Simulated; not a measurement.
# Which way do the moments of EuFe2As2 point?, part 2 of 2

Aim: the direction that the moments of EuFe2As2 prefer, and how far the answer is converged.

Plane-wave spin-polarised DFT; first run at PBEsol with U = 6 eV on Eu f; each input names its own settings.

So far. Step 3 (Anisotropy on a 12×12×12 mesh): The directions spread over 0.658 meV a cell, the easiest of those tried, (-0.71, 0.71, 0.00), lying 90° from the conventional c axis. The largest of the run's measures of uncertainty (scatter between sub-meshes where computed, gap between the sums, terms beyond first order) is 0.552 meV.

**4. Anisotropy on a 20×20×20 mesh (continued)**

Level of this step: PBEsol with U = 6 eV on Eu f; plane-wave spin-polarised DFT, collinear, default PAW files, magnetocrystalline anisotropy from one run's states.

Force theorem, second variation; meV a cell from the first direction. Anisotropy, by row:

```
      x       y       z  energy (meV)  energy tetrahedra (meV)  beyond first order (meV)  spread (meV)  spread tetrahedra (meV)  on atom Eu1 (meV)  on atom Fe2 (meV)  on atom Fe3 (meV)  on atom As4 (meV)  on atom As5 (meV)
      0       0       1             0                        0                    0.1872             0                        0                  0                  0                  0                  0                  0
-0.7071  0.7071       0       -0.6528                  -0.7016                    0.1481       0.03017                   0.3283             0.1338            -0.3973              -0.38          -0.008075          -0.008075
     -1       0       0       -0.6498                  -0.7067                    0.1468       0.03257                   0.3296             0.1367            -0.3962            -0.3785           -0.02134            0.00486
   -0.5     0.5  0.7071       -0.3269                  -0.3493                    0.1227       0.02068                   0.1868            0.06485            -0.1985             -0.189          -0.003817          -0.003817
```

The directions spread over 0.653 meV a cell, the easiest of those tried, (-0.71, 0.71, 0.00), lying 90° from the conventional c axis. The largest of the run's measures of uncertainty (scatter between sub-meshes where computed, gap between the sums, terms beyond first order) is 0.330 meV.

**5. Anisotropy on a 28×28×28 mesh**

Differences of this size are sensitive to the sampling, so the pass is repeated on another mesh.

File input.yaml:

```yaml
crystal:
  lattice:
    - [-1.9531, 1.9531, 6.06235]
    - [1.9531, -1.9531, 6.06235]
    - [1.9531, 1.9531, -6.06235]
  atoms:
    - { symbol: Eu, position: [0.0, 0.0, 0.0], spin: 6.9 }
    - { symbol: Fe, position: [0.25, 0.75, 0.5], spin: 1.6 }
    - { symbol: Fe, position: [0.75, 0.25, 0.5], spin: -1.6 }
    - { symbol: As, position: [0.3625, 0.3625, 0.0] }
    - { symbol: As, position: [0.6375, 0.6375, 0.0] }
magnetization:
  spin_polarized: true
kpoints:
  mp_grid: { grid: [16, 16, 16] }
hamiltonian:
  xc: pbesol
  hubbard:
    sites: [{ species: Eu, l: f, u_eff: 6.0 }]
    projectors: ortho-atomic
scf:
  occupations: { method: fermi_dirac, width: 0.05 }
  lower_state_search: "off"
output:
  eigenstates:
    nscf_kmesh: { grid: [28, 28, 28] }
    top_band: c120
    magnetocrystalline_anisotropy: {}
checkpoint:
  read: ground.run
```

Run with:

```bash
dft run input.yaml --threads 4 --pin off --max-ram 8192MiB --backend cpu --events-out ev --progress --plain --runs-dir out
```

Numbers of over 12 decimals in the logs are rounded to 6 here.

Output:

```text
Warning: checkpoint.read: spin seed differs: saved …, current …; the loaded state replaces the seed-built initial guess (but the starting_ns of a DFT+U solve that opens without the state's occupation matrices), so the run may converge into the producing seed's basin, or, where the symmetry group that follows from this deck's starting moments and starting_ns does not hold the saved magnetisation, lose that magnetisation at its first build. Where atoms have moved since the state was saved, this difference can also decide whether moments are moved with them. A self-consistent run of this deck without the state starts from its starting moments and, under a DFT+U term, its starting_ns
basis.fft_grid_basis auto: the FFT boxes are laid along the combinations [[1, 0, 1], [0, 1, 1], [0, 0, 1]] of the cell's own vectors, 3.906, 3.906 and 6.662 Å long. The dense box has 27×27×45 points. Along the cell's own vectors, as sized, it would have 45×45×45, 2.78 times as many. Of the 8 symmetry operations that the crystal satisfies within crystal.symmetry.tolerance (time reversal apart; of a slab, those that ke [...]
Engine: dft, aarch64-unknown-linux-gnu
Pseudopotentials: kind: paw
Pseudopotential: Eu, paw, valence charge 17, recommended cutoff 420 eV (normal), Eu.paw
Pseudopotential: Fe, paw, valence charge 16, recommended cutoff 420 eV (normal), Fe.paw
Pseudopotential: As, paw, valence charge 15, recommended cutoff 420 eV (normal), As.paw
Functional definition: PBEsol
  exchange = pbesol_x
  correlation = pbesol_c
Error: memory limit exceeded: the `pass consumer` phase of `eigenstates` needs 14.80 GiB against the run's memory maximum of 8.00 GiB; largest carriers: PAW projections, building 11.14 GiB, table of eigenstates 2.62 GiB, source scf tables 0.63 GiB, unmodelled-tail allowance 0.36 GiB, projector lines and product scratch 0.02 GiB; wavefunction blocks cannot be spilled: a non-self-consistent pass keeps every wavefunction block in memory
with nothing else changed it takes a maximum of at least 14.81 GiB, with nothing to spare, and 16.29 GiB leaves up to a tenth: --max-ram 16.29GiB where that set the maximum, else more of the term that did, and with no share typed, where 16.29 GiB is over 0.88 of the host's memory or its container's limit, a share of 0.88 or more that holds the maximum too (--max-ram-frac F), where one does; The budget is ten eleventh [...]
`eigenstates` follows the SCF: where the deck gives it k-points, a mesh or a band count of its own, those are what to reduce (not on a resume, whose deck is fixed)
```

Run time: 1.5 s. Hardware: 4 threads of Arm Neoverse V2, shared host; peak memory 0.32 GiB.

The run ended with an error.

The program's message: “Error: memory limit exceeded: the `pass consumer` phase of `eigenstates` needs 14.80 GiB against the run's memory maximum of 8.00 GiB; largest carriers: PAW projections, building 11.14 GiB, table of e …”

The program's reason: memory limit exceeded: the `pass consumer` phase of `eigenstates` needs 14.80 GiB against the run's memory maximum of 8.00 GiB.

**6. The meshes together**

```
    mesh  range of energies (meV a cell)  easiest, from c (°)     time
12×12×12                           0.658                   90  5.4 min
20×20×20                           0.653                   90   16 min
```

**7. What came out**

| Item | Value |
| --- | --- |
| easiest direction tried | (-0.71, 0.71, 0.00) or (-1.00, 0.00, 0.00) |
| angle of the lowest from c | 90° |
| spread of the directions' energies | 0.653 meV a cell |

**Reading.** On the finest mesh the easiest of the directions tried lies 90° from the c axis, and turning to the hardest one tried costs 0.653 meV a cell of 5 atoms; the run's largest measure of uncertainty is 0.330 meV. Between the last two meshes the direction of the smeared sum stays and the size goes from 0.658 to 0.653 meV.

What this leaves open: The anisotropy of a 4f magnet from one run is uncertain in size and perhaps in sign, even with a half-filled shell. The anisotropy from dipole–dipole forces, which matters for large moments, is not included. The cell is a database entry; whether it is the phase that this substance takes at low temperature was not checked, so the results belong to this structure alone. The 4f shell is half filled, so it carries no orbital moment to first order.

[Logs and program files are shortened in this print: banners, set-up blocks, solver, clock and traceback lines can be left out without a mark of their own.]

[Logs are printed without paths, hosts, clocks, repeated set-up lines and the standing remarks that a program may print on its own settings, such as how far it seeks lower states.]

[Hosts, paths, dates, database ids (printed as entryN), source tags and the programs' standing remarks are cut or masked in the printed files.]

[Where a cell is said to come from a database of computed structures, the database is the Materials Project.]
